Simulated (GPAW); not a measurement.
## Fe3Ge: which magnetic order is lowest

Does Fe3Ge prefer parallel or opposed moments, or none?

Calculated with GPAW 26.7.0; PBE; plane waves with GPAW's PAW setups, scalar-relativistic.

This is a report of a sequence of runs, with most program output left out.

**1. Set-up**

It takes space group Pm-3m (No. 221, cubic). The conventional cell has a = 3.661 Å, b = 3.661 Å, c = 3.661 Å, α = 90.00°, β = 90.00°, γ = 90.00°. Fe has 4 Ge at 2.59 Å and 8 Fe at 2.59 Å nearest. Nearest to Ge lie 12 Fe at 2.59 Å. Farther neighbours are not listed.

The cell comes from a database of computed structures and need not be the stable phase.

**2. Start 1: ferro +++**

The parallel start comes first: it fits the smallest cell, keeps the most symmetry and shows whether parallel moments form.

order1.py reads:

```python
import json
import numpy as np
from ase import Atoms
from ase.parallel import paropen, parprint
from gpaw import GPAW

atoms = Atoms(['Fe', 'Fe', 'Fe', 'Ge'],
    cell=[[3.66050052, 0.0, 0.0],
         [0.0, 3.66050052, 0.0],
         [0.0, 0.0, 3.66050052]],
    scaled_positions=[[0.0, 0.5, 0.5],
         [0.5, 0.5, 0.0],
         [0.5, 0.0, 0.5],
         [0.0, 0.0, 0.0]],
    pbc=True,
    magmoms=[2.8, 2.8, 2.8, 0.0])
atoms.calc = GPAW(mode={'name': 'pw', 'ecut': 550},
    xc='PBE',
    kpts={'size': (8, 8, 8), 'gamma': True},
    occupations={'name': 'fermi-dirac', 'width': 0.05},
    convergence={'density': 1e-05, 'energy': 1e-05},
    maxiter=200,
    symmetry={'tolerance': 1e-4},
    txt='order1.txt')
e = atoms.get_potential_energy(force_consistent=True)
res = {'free_energy': e, 'energy_sigma0': atoms.get_potential_energy(), 'fermi_energy': atoms.calc.get_fermi_level()}
res['moments'] = atoms.get_magnetic_moments().tolist()
res['total'] = atoms.get_magnetic_moment()
parprint('site moments (muB):', np.round(res['moments'], 3))
parprint(f"total moment: {res['total']:.3f} muB")
parprint(f'free energy: {e:.6f} eV')
atoms.calc.write('order1.gpw')
with paropen('results.json', 'w') as f:
    json.dump(res, f)
```

Run with:

```bash
OMP_NUM_THREADS=1 mpirun -n 4 gpaw python order1.py > order1.log
```

The job ended after 7.4 s (4 MPI ranks of AMD EPYC 9R45, shared host; peak memory 0.73 GiB).

Spin moment in the augmentation sphere by atom:

| atom | spin moment in the augmentation sphere (μB) |
| --- | --- |
| Fe1 | 2.20 |
| Fe2 | 2.20 |
| Fe3 | 2.20 |
| Ge4 | -0.08 |

This step gave:

```
magnetization : 6.500 μB
final state   : ferromagnetic
```

After 12 cycles the largest moment stands at 2.20 μB.

**3. Run 2 (antiferro q=(0,1/2,1/2) +-+-+-)**

Reversing part of the moments tests the sign of the couplings between them.

This order needs a doubled cell of 8 atoms. Its mesh is chosen so that both cells sample the same points.

order2.py reads:

```python
import json
import numpy as np
from ase import Atoms
from ase.parallel import paropen, parprint
from gpaw import GPAW

atoms = Atoms(['Fe', 'Fe', 'Fe', 'Fe', 'Fe', 'Fe', 'Ge', 'Ge'],
    cell=[[3.66050052, 0.0, 0.0],
         [0.0, 7.32100104, 0.0],
         [0.0, 3.66050052, 3.66050052]],
    scaled_positions=[[0.0, 0.0, 0.5],
         [0.0, 0.5, 0.5],
         [0.5, 0.25, 0.0],
         [0.5, 0.75, 0.0],
         [0.5, 0.75, 0.5],
         [0.5, 0.25, 0.5],
         [0.0, 0.0, 0.0],
         [0.0, 0.5, 0.0]],
    pbc=True,
    magmoms=[2.8, -2.8, 2.8, -2.8, 2.8, -2.8, 0.0, 0.0])
atoms.calc = GPAW(mode={'name': 'pw', 'ecut': 550},
    xc='PBE',
    kpts={'size': (8, 4, 8), 'gamma': True},
    occupations={'name': 'fermi-dirac', 'width': 0.05},
    convergence={'density': 1e-05, 'energy': 1e-05},
    maxiter=200,
    symmetry={'tolerance': 1e-4},
    txt='order2.txt')
e = atoms.get_potential_energy(force_consistent=True)
res = {'free_energy': e, 'energy_sigma0': atoms.get_potential_energy(), 'fermi_energy': atoms.calc.get_fermi_level()}
res['moments'] = atoms.get_magnetic_moments().tolist()
res['total'] = atoms.get_magnetic_moment()
parprint('site moments (muB):', np.round(res['moments'], 3))
parprint(f"total moment: {res['total']:.3f} muB")
parprint(f'free energy: {e:.6f} eV')
atoms.calc.write('order2.gpw')
with paropen('results.json', 'w') as f:
    json.dump(res, f)
```

Run with:

```bash
OMP_NUM_THREADS=1 mpirun -n 4 gpaw python order2.py > order2.log
```

It took 93 s on 4 MPI ranks; peak memory 1.3 GiB; 6.2 min of CPU time.

Spin moment in the augmentation sphere by atom:

| atom | spin moment in the augmentation sphere (μB) |
| --- | --- |
| Fe1 | 2.12 |
| Fe2 | -2.12 |
| Fe3 | 2.02 |
| Fe4 | -2.02 |
| Fe5 | 2.02 |
| Fe6 | -2.02 |
| Ge7 | 0.00 |
| Ge8 | 0.00 |

Numbers from this step:

```yaml
magnetization: 0 μB
final_state: antiferromagnetic
```

It lies 144 meV a seeded atom over the first start, and its largest moment is 2.12 μB against 2.20 μB.

**4. Order 3, typed as antiferro q=(0,0,1/2) +-+--+**

An opposed order shows whether the pairs that it reverses prefer unlike signs.

This order needs a doubled cell of 8 atoms. Its mesh is chosen so that both cells sample the same points.

order3.py reads:

```python
import json
import numpy as np
from ase import Atoms
from ase.parallel import paropen, parprint
from gpaw import GPAW

atoms = Atoms(['Fe', 'Fe', 'Fe', 'Fe', 'Fe', 'Fe', 'Ge', 'Ge'],
    cell=[[3.66050052, 0.0, 0.0],
         [0.0, 3.66050052, 0.0],
         [0.0, 0.0, 7.32100104]],
    scaled_positions=[[0.0, 0.5, 0.25],
         [0.0, 0.5, 0.75],
         [0.5, 0.5, 0.0],
         [0.5, 0.5, 0.5],
         [0.5, 0.0, 0.25],
         [0.5, 0.0, 0.75],
         [0.0, 0.0, 0.0],
         [0.0, 0.0, 0.5]],
    pbc=True,
    magmoms=[2.8, -2.8, 2.8, -2.8, -2.8, 2.8, 0.0, 0.0])
atoms.calc = GPAW(mode={'name': 'pw', 'ecut': 550},
    xc='PBE',
    kpts={'size': (8, 8, 4), 'gamma': True},
    occupations={'name': 'fermi-dirac', 'width': 0.05},
    convergence={'density': 1e-05, 'energy': 1e-05},
    maxiter=200,
    symmetry={'tolerance': 1e-4},
    txt='order3.txt')
e = atoms.get_potential_energy(force_consistent=True)
res = {'free_energy': e, 'energy_sigma0': atoms.get_potential_energy(), 'fermi_energy': atoms.calc.get_fermi_level()}
res['moments'] = atoms.get_magnetic_moments().tolist()
res['total'] = atoms.get_magnetic_moment()
parprint('site moments (muB):', np.round(res['moments'], 3))
parprint(f"total moment: {res['total']:.3f} muB")
parprint(f'free energy: {e:.6f} eV')
atoms.calc.write('order3.gpw')
with paropen('results.json', 'w') as f:
    json.dump(res, f)
```

Run with:

```bash
OMP_NUM_THREADS=1 mpirun -n 4 gpaw python order3.py > order3.log
```

Wall time 47 s (4 MPI ranks); peak memory 1 GiB.

Spin moment in the augmentation sphere by atom:

| atom | spin moment in the augmentation sphere (μB) |
| --- | --- |
| Fe1 | 1.95 |
| Fe2 | -1.95 |
| Fe3 | 2.04 |
| Fe4 | -2.04 |
| Fe5 | -1.95 |
| Fe6 | 1.95 |
| Ge7 | -0.01 |
| Ge8 | 0.01 |

This step gave:

- magnetization: 0 μB
- final state: antiferromagnetic

It lies 195 meV a seeded atom over the first start, and its largest moment is 2.04 μB against 2.20 μB.

**5. Order 4, typed as antiferro q=(1/2,1/2,1/2) +-+-+-**

This order needs a doubled cell of 8 atoms. Its mesh is chosen so that both cells sample the same points.

order4.py reads:

```python
import json
import numpy as np
from ase import Atoms
from ase.parallel import paropen, parprint
from gpaw import GPAW

atoms = Atoms(['Fe', 'Fe', 'Fe', 'Fe', 'Fe', 'Fe', 'Ge', 'Ge'],
    cell=[[7.32100104, 0.0, 0.0],
         [3.66050052, 3.66050052, 0.0],
         [3.66050052, 0.0, 3.66050052]],
    scaled_positions=[[0.5, 0.5, 0.5],
         [0.0, 0.5, 0.5],
         [0.0, 0.5, 0.0],
         [0.5, 0.5, 0.0],
         [0.0, 0.0, 0.5],
         [0.5, 0.0, 0.5],
         [0.0, 0.0, 0.0],
         [0.5, 0.0, 0.0]],
    pbc=True,
    magmoms=[2.8, -2.8, 2.8, -2.8, 2.8, -2.8, 0.0, 0.0])
atoms.calc = GPAW(mode={'name': 'pw', 'ecut': 550},
    xc='PBE',
    kpts={'size': (4, 8, 8), 'gamma': True},
    occupations={'name': 'fermi-dirac', 'width': 0.05},
    convergence={'density': 1e-05, 'energy': 1e-05},
    maxiter=200,
    symmetry={'tolerance': 1e-4},
    txt='order4.txt')
e = atoms.get_potential_energy(force_consistent=True)
res = {'free_energy': e, 'energy_sigma0': atoms.get_potential_energy(), 'fermi_energy': atoms.calc.get_fermi_level()}
res['moments'] = atoms.get_magnetic_moments().tolist()
res['total'] = atoms.get_magnetic_moment()
parprint('site moments (muB):', np.round(res['moments'], 3))
parprint(f"total moment: {res['total']:.3f} muB")
parprint(f'free energy: {e:.6f} eV')
atoms.calc.write('order4.gpw')
with paropen('results.json', 'w') as f:
    json.dump(res, f)
```

Run with:

```bash
OMP_NUM_THREADS=1 mpirun -n 4 gpaw python order4.py > order4.log
```

It took 72 s on 4 MPI ranks; peak memory 1.3 GiB; 4.8 min of CPU time.

This step gave:

| Property | Result |
| --- | --- |
| magnetization | 0 μB |
| final state | antiferromagnetic |
| largest moment | 2.019 μB |

It lies 144 meV a seeded atom over the first start, and its largest moment is 2.02 μB against 2.20 μB.

**6. Order 5, typed as ferri ++-**

order5.py reads:

```python
import json
import numpy as np
from ase import Atoms
from ase.parallel import paropen, parprint
from gpaw import GPAW

atoms = Atoms(['Fe', 'Fe', 'Fe', 'Ge'],
    cell=[[3.66050052, 0.0, 0.0],
         [0.0, 3.66050052, 0.0],
         [0.0, 0.0, 3.66050052]],
    scaled_positions=[[0.0, 0.5, 0.5],
         [0.5, 0.5, 0.0],
         [0.5, 0.0, 0.5],
         [0.0, 0.0, 0.0]],
    pbc=True,
    magmoms=[2.8, 2.8, -2.8, 0.0])
atoms.calc = GPAW(mode={'name': 'pw', 'ecut': 550},
    xc='PBE',
    kpts={'size': (8, 8, 8), 'gamma': True},
    occupations={'name': 'fermi-dirac', 'width': 0.05},
    convergence={'density': 1e-05, 'energy': 1e-05},
    maxiter=200,
    symmetry={'tolerance': 1e-4},
    txt='order5.txt')
e = atoms.get_potential_energy(force_consistent=True)
res = {'free_energy': e, 'energy_sigma0': atoms.get_potential_energy(), 'fermi_energy': atoms.calc.get_fermi_level()}
res['moments'] = atoms.get_magnetic_moments().tolist()
res['total'] = atoms.get_magnetic_moment()
parprint('site moments (muB):', np.round(res['moments'], 3))
parprint(f"total moment: {res['total']:.3f} muB")
parprint(f'free energy: {e:.6f} eV')
atoms.calc.write('order5.gpw')
with paropen('results.json', 'w') as f:
    json.dump(res, f)
```

Run with:

```bash
OMP_NUM_THREADS=1 mpirun -n 4 gpaw python order5.py > order5.log
```

Run time: 16 s. Hardware: 4 MPI ranks; peak memory 0.78 GiB.

This step gave:

| Item | Value |
| --- | --- |
| magnetization | 2.176 μB |
| final state | ferrimagnetic |
| largest moment | 2.058 μB |

It lies 201 meV a seeded atom over the first start, and its largest moment is 2.06 μB against 2.20 μB.

**7. Order 6, typed as antiferro q=(0,0,1/2) +-+-+-**

The cell is doubled to 8 atoms to hold this order. Its mesh is chosen so that both cells sample the same points.

order6.py reads:

```python
import json
import numpy as np
from ase import Atoms
from ase.parallel import paropen, parprint
from gpaw import GPAW

atoms = Atoms(['Fe', 'Fe', 'Fe', 'Fe', 'Fe', 'Fe', 'Ge', 'Ge'],
    cell=[[3.66050052, 0.0, 0.0],
         [0.0, 3.66050052, 0.0],
         [0.0, 0.0, 7.32100104]],
    scaled_positions=[[0.0, 0.5, 0.25],
         [0.0, 0.5, 0.75],
         [0.5, 0.5, 0.0],
         [0.5, 0.5, 0.5],
         [0.5, 0.0, 0.25],
         [0.5, 0.0, 0.75],
         [0.0, 0.0, 0.0],
         [0.0, 0.0, 0.5]],
    pbc=True,
    magmoms=[2.8, -2.8, 2.8, -2.8, 2.8, -2.8, 0.0, 0.0])
atoms.calc = GPAW(mode={'name': 'pw', 'ecut': 550},
    xc='PBE',
    kpts={'size': (8, 8, 4), 'gamma': True},
    occupations={'name': 'fermi-dirac', 'width': 0.05},
    convergence={'density': 1e-05, 'energy': 1e-05},
    maxiter=200,
    symmetry={'tolerance': 1e-4},
    txt='order6.txt')
e = atoms.get_potential_energy(force_consistent=True)
res = {'free_energy': e, 'energy_sigma0': atoms.get_potential_energy(), 'fermi_energy': atoms.calc.get_fermi_level()}
res['moments'] = atoms.get_magnetic_moments().tolist()
res['total'] = atoms.get_magnetic_moment()
parprint('site moments (muB):', np.round(res['moments'], 3))
parprint(f"total moment: {res['total']:.3f} muB")
parprint(f'free energy: {e:.6f} eV')
atoms.calc.write('order6.gpw')
with paropen('results.json', 'w') as f:
    json.dump(res, f)
```

Run with:

```bash
OMP_NUM_THREADS=1 mpirun -n 4 gpaw python order6.py > order6.log
```

Run time: 35 s. Hardware: 4 MPI ranks; peak memory 1 GiB.

Numbers from this step:

| Item | Value |
| --- | --- |
| magnetization | 0 μB |
| final state | antiferromagnetic |
| largest moment | 2.218 μB |

It lies 110 meV a seeded atom over the first start, and its largest moment is 2.22 μB against 2.20 μB.

**8. Start 7: no spin polarisation**

This run holds no moments, which gives a state to set the others against.

nospin.py reads:

```python
import json
import numpy as np
from ase import Atoms
from ase.parallel import paropen, parprint
from gpaw import GPAW

atoms = Atoms(['Fe', 'Fe', 'Fe', 'Ge'],
    cell=[[3.66050052, 0.0, 0.0],
         [0.0, 3.66050052, 0.0],
         [0.0, 0.0, 3.66050052]],
    scaled_positions=[[0.0, 0.5, 0.5],
         [0.5, 0.5, 0.0],
         [0.5, 0.0, 0.5],
         [0.0, 0.0, 0.0]],
    pbc=True)
atoms.calc = GPAW(mode={'name': 'pw', 'ecut': 550},
    xc='PBE',
    kpts={'size': (8, 8, 8), 'gamma': True},
    occupations={'name': 'fermi-dirac', 'width': 0.05},
    convergence={'density': 1e-05, 'energy': 1e-05},
    maxiter=200,
    symmetry={'tolerance': 1e-4},
    txt='nospin.txt')
e = atoms.get_potential_energy(force_consistent=True)
res = {'free_energy': e, 'energy_sigma0': atoms.get_potential_energy(), 'fermi_energy': atoms.calc.get_fermi_level()}
parprint(f'free energy: {e:.6f} eV')
atoms.calc.write('nospin.gpw')
with paropen('results.json', 'w') as f:
    json.dump(res, f)
```

Run with:

```bash
OMP_NUM_THREADS=1 mpirun -n 4 gpaw python nospin.py > nospin.log
```

It took 4.7 s on 4 MPI ranks; peak memory 0.69 GiB; 18 s of CPU time.

This step gave:

```
final state : non-magnetic (no spin polarisation)
```

It lies 463 meV a seeded atom over the first start.

**9. The states side by side**

These are free energies at a smearing of 0.05 eV, so its entropy term is in the differences. They are divided by the number of seeded atoms, so that cells of unlike size compare. Wavevectors q in the names are fractions of the reciprocal vectors of the first run's cell.

Orders:

| start | final state | typed order kept | energy over the lowest (meV a seeded atom) | largest site moment (μB) | net moment (μB a primitive cell) | mesh matched | CPU time (s) |
| --- | --- | --- | --- | --- | --- | --- | --- |
| ferro +++ | ferromagnetic | yes | 0 | 2.203 | 6.5 | yes | 28.64 |
| antiferro q=(0,1/2,1/2) +-+-+- | antiferromagnetic | yes | 144 | 2.116 | 0 | yes | 371.9 |
| antiferro q=(0,0,1/2) +-+--+ | antiferromagnetic | yes | 194.6 | 2.043 | 4.10e-4 | yes | 186.3 |
| antiferro q=(1/2,1/2,1/2) +-+-+- | antiferromagnetic | yes | 143.9 | 2.019 | 0 | yes | 285.5 |
| ferri ++- | ferrimagnetic | yes | 200.5 | 2.058 | 2.176 | yes | 62.17 |
| antiferro q=(0,0,1/2) +-+-+- | antiferromagnetic | yes | 109.8 | 2.218 | 0 | yes | 139.8 |
| no spin polarisation | non-magnetic | - | 462.7 | 0 | 0 | yes | 18.01 |

**10. What came out**

| Property | Result |
| --- | --- |
| lowest state found | ferromagnetic (typed ferro +++) |
| largest site moment | 2.20 μB |
| next state | antiferromagnetic, 110 meV a seeded atom higher |
| energy gained by spin polarisation | 463 meV a seeded atom |

The lowest state found is ferromagnetic, reached from the start ferro +++, with moments up to 2.20 μB. The next state costs 110 meV a seeded atom. This is the lowest of 7 finished starts, no proof of the ground state.

[Logs and program files are shortened in this print: banners, set-up blocks, solver, clock and traceback lines can be left out without a mark of their own.]

[Logs are printed without paths, hosts, clocks, repeated set-up lines and the standing remarks that a program may print on its own settings, such as how far it seeks lower states.]

[Hosts, paths, dates, database ids (printed as entryN), source tags and the programs' standing remarks are cut or masked in the printed files.]

[Where a cell is said to come from a database of computed structures, the database is the Materials Project.]
